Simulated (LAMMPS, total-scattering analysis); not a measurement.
# Which pattern belongs to which temperature?

49SiO2-12ZrO2-39Fe2O3 (mol %) (Si 13.1, Zr 3.2, Fe 20.5, O 63.3 atom %) was run from a melt by classical molecular dynamics (LAMMPS) with the Morse and Coulomb pair potential with partial charges (Pedone, Malavasi, Menziani, Cormack and Segre, J. Phys. Chem. B 110, 11780 (2006)), 596 atoms, and sampled at 300, 900 and 2000 K. The totals are in Faber–Ziman form. Below 4 Å⁻¹ the partials are summed on the cell's own reciprocal vectors (from 0.33 Å⁻¹) and folded with a Gaussian of σ = 0.07 Å⁻¹; above it they are transforms of g(r) out to 9.4 Å, tapered over the last 40 %. X-rays take neutral-atom form factors, neutrons coherent lengths (Si 4.15071, Zr 7.16, Fe 9.45, O 5.8037 fm). G(r) = 4πrρ₀[g(r) − 1] carries the resolution of a Lorch-windowed transform up to 25 Å⁻¹. The patterns are simulated, not measured. The potential has fixed partial charges and no three-body term, so angles and changes of cation coordination with composition are its weak points, and some glasses come out too dense.

neutron S(Q):

```csv
Q (Å⁻¹),A,B,C
1.00,0.03,0.02,0.07
1.25,0.04,0.04,0.08
1.50,0.09,0.07,0.16
1.75,0.26,0.26,0.33
2.00,0.70,0.67,0.71
2.25,0.86,0.82,0.78
2.50,0.55,0.56,0.63
2.75,0.99,0.98,0.99
3.00,1.13,1.15,1.05
3.25,1.08,1.13,1.03
3.50,0.94,0.91,1.00
3.75,1.06,1.07,1.03
4.00,1.17,1.18,1.13
4.25,1.22,1.25,1.17
4.50,1.19,1.23,1.16
4.75,1.13,1.14,1.10
5.00,1.02,1.01,1.02
5.25,0.91,0.89,0.94
5.50,0.85,0.83,0.89
5.75,0.85,0.83,0.89
6.00,0.89,0.88,0.91
6.25,0.95,0.95,0.94
6.50,0.98,0.99,0.97
6.75,1.02,1.04,1.01
7.00,1.06,1.09,1.05
7.25,1.10,1.12,1.07
7.50,1.09,1.10,1.06
7.75,1.05,1.05,1.03
8.00,1.00,0.99,1.00
```

Maxima of the neutron G(r), r in Å (Å⁻²): A: 1.99 (1.5), 2.75 (0.5), 4.54 (0.3), 6.62 (0.4); B: 1.60 (-0.4), 2.00 (2.0), 2.75 (0.6), 4.61 (0.4), 6.55 (0.4); C: 1.98 (0.9), 2.82 (0.4), 4.44 (0.2), 6.81 (0.2).

**Question.** Match A to C with the temperatures and say which state each is in.

The highest of the first maxima of G(r) sinks as thermal motion grows: B 2.04, A 1.47, C 0.93. The oscillations beyond 6 Å have r.m.s. B 0.26, A 0.23, C 0.14 Å⁻².

| pattern | T (K) | state | density (g/cm³) | largest m.s.d. (Å²) | Q6 |
| --- | --- | --- | --- | --- | --- |
| B | 300 | rigid | 4.373 | 0.04 | 0.05 |
| A | 900 | rigid | 4.309 | 0.17 | 0.04 |
| C | 2000 | viscous | 4.109 | 1.91 | 0.03 |

Q6 is the global bond-order parameter: in a liquid or glass it falls as one over the root of the number of bonds (a few hundredths in 600 atoms, up to 0.15 in 64), and in a crystal it lies between about 0.1 and 0.65 by structure.

Measured cost of a run of the study that this comes from (LAMMPS, dynamics of 36947 steps in all, Zr19Fe122Si78O377, 596 atoms): 1.7 min on 1 thread of Arm Neoverse V2, shared host.

[Logs are printed without paths, hosts, clocks, repeated set-up lines and the standing remarks that a program may print on its own settings, such as how far it seeks lower states.]
